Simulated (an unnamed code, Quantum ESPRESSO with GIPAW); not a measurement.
# Does the H···O distance set the 1H shift?

All values are calculated: GIPAW with PBEsol, plane-wave PAW files from pslibrary 1.0.0 recipes, without spin-orbit coupling (Quantum ESPRESSO with GIPAW, a patched development version). Shifts follow from reference lines fitted to measured solids with this functional and these files. 1H: δ = (29.71 − σ) / 1.204, zero at TMS, fitted to 11 measured values, from Ca(BH4)2, Ca(OH)2, CsH2PO4, LiBH4, LiH, MgH2, NaH, NaOH and NH4H2PO4, with a scatter of 0.61 ppm r.m.s., with σ taken with the shape term of a sphere. Kinds of site that fitted badly were split off after the misses were seen, so the scatter is that of the points kept. Spans are on the shift scale, from tensors without the shape term.

Some cells are computed entries of the Materials Project and may be hypothetical forms.

The usual account: A short hydrogen bond lengthens O–H and draws density off the proton, which deshields it. The table holds 11 sites of 9 crystals, from the Crystallography Open Database or the Materials Project.

| crystal | space group | surroundings | H···O distance (Å) | 1H shift (ppm) |
| --- | --- | --- | --- | --- |
| Na2PHO4 | P2_1/c | bound to O, H bond to O at 1.43 Å | 1.426 | 12.07 |
| KHCO3 | P2_1/c | bound to O, H bond to O at 1.48 Å | 1.481 | 12.53 |
| AlO(OH) | Pmn2_1 | bound to O, H bond to O at 1.50 Å | 1.502 | 10.64 |
| AlO(OH) | P1 | bound to O, H bond to O at 1.53 Å | 1.527 | 10.19 |
| CaP2H6O9 | P-1 | bound to O, H bond to O at 1.56 Å | 1.557 | 9.91 |
| CH4O | P2_12_12_1 | bound to O, H bond to O at 1.63 Å | 1.629 | 6.51 |
| CaP2H6O9 | P-1 | bound to O, H bond to O at 1.74 Å | 1.745 | 5.98 |
| Li2H2SO5 | P2_1 | bound to O, H bond to O at 1.84 Å | 1.845 | 4.55 |
| Li2H2SO5 | P2_1 | bound to O, H bond to O at 1.87 Å | 1.871 | 4.83 |
| NaOH | Cm | bound to O, H bond to O at 2.23 Å | 2.234 | -1.05 |
| NaOH | P4/nmm | bound to O, H bond to O at 2.24 Å | 2.239 | -1.31 |

**Question.** How well does a straight line hold, and what does it predict for these two sites?

```csv
crystal,space group,surroundings,H···O distance (Å)
CaP2H6O9,P-1,"bound to O, H bond to O at 1.57 Å",1.572
ScHO2,Cmc2_1,"bound to O, H bond to O at 1.69 Å",1.692
```

Least squares gives y = 35.330 − 16.5 x, with r = -0.98 and a scatter of 0.82 ppm r.m.s. over a range of 13.8. The sign is the one that the account expects, and the rule is tight on these points. Farthest from the line is CH4O (bound to O, H bond to O at 1.63 Å), by -1.99.

```csv
crystal,from the line,calculated,miss
"CaP2H6O9, P-1, x = 1.572",9.44,9.46,+0.02
"ScHO2, Cmc2_1, x = 1.692",7.47,8.03,+0.56
```

Both lie within twice the scatter. The plain mean of the fitted values, 6.80, would have missed by -2.66 and -1.22, so the line did better. These are static structures at 0 K.

Wall times in the study that this comes from, which may hold more runs than are used here, on shared hosts:

| program | run | level | formula | atoms | k-mesh | cutoff | hardware | runs | wall time |
| --- | --- | --- | --- | --- | --- | --- | --- | --- | --- |
| unnamed code | SCF and fields at the nuclei | PBEsol | NaHO; AlHO2 | 6 to 8 | 6×5×3 to 5×5×5 | 420 eV | 4 threads of Arm Neoverse V2 | 2 | 1.3 to 1.8 s each |
| unnamed code | SCF and fields at the nuclei | PBEsol | KHCO3 | 24 | 5×3×2 | 420 eV | 8 threads of Arm Neoverse V1 | 1 | 3 s |
| unnamed code | SCF and fields at the nuclei | PBEsol | NaHO | 6 | 5×5×7 | 420 eV | 4 threads of AMD EPYC 7R43 (Zen 3) | 1 | 0.63 s |
| unnamed code | SCF and fields at the nuclei | PBEsol | Li2H2SO5 | 20 | 4×4×3 | 420 eV | 8 threads of Arm Neoverse N1 | 1 | 5.1 s |
| unnamed code | SCF and fields at the nuclei | PBEsol | ScHO2; H4CO | 8 to 24 | 4×4×2 to 6×6×5 | 420 eV | 4 threads of Intel Xeon 6975P-C (Granite Rapids) | 2 | 1.2 to 1.8 s each |

Each time is that of one step. Some steps read the files of earlier runs, which need not all be listed here.

[Logs are printed without paths, hosts, clocks, repeated set-up lines and the standing remarks that a program may print on its own settings, such as how far it seeks lower states.]

[Hosts, paths, dates, database ids (printed as entryN), source tags and the programs' standing remarks are cut or masked in the printed files.]

[This study's Quantum ESPRESSO runs used a patched development version (8.0dev).]
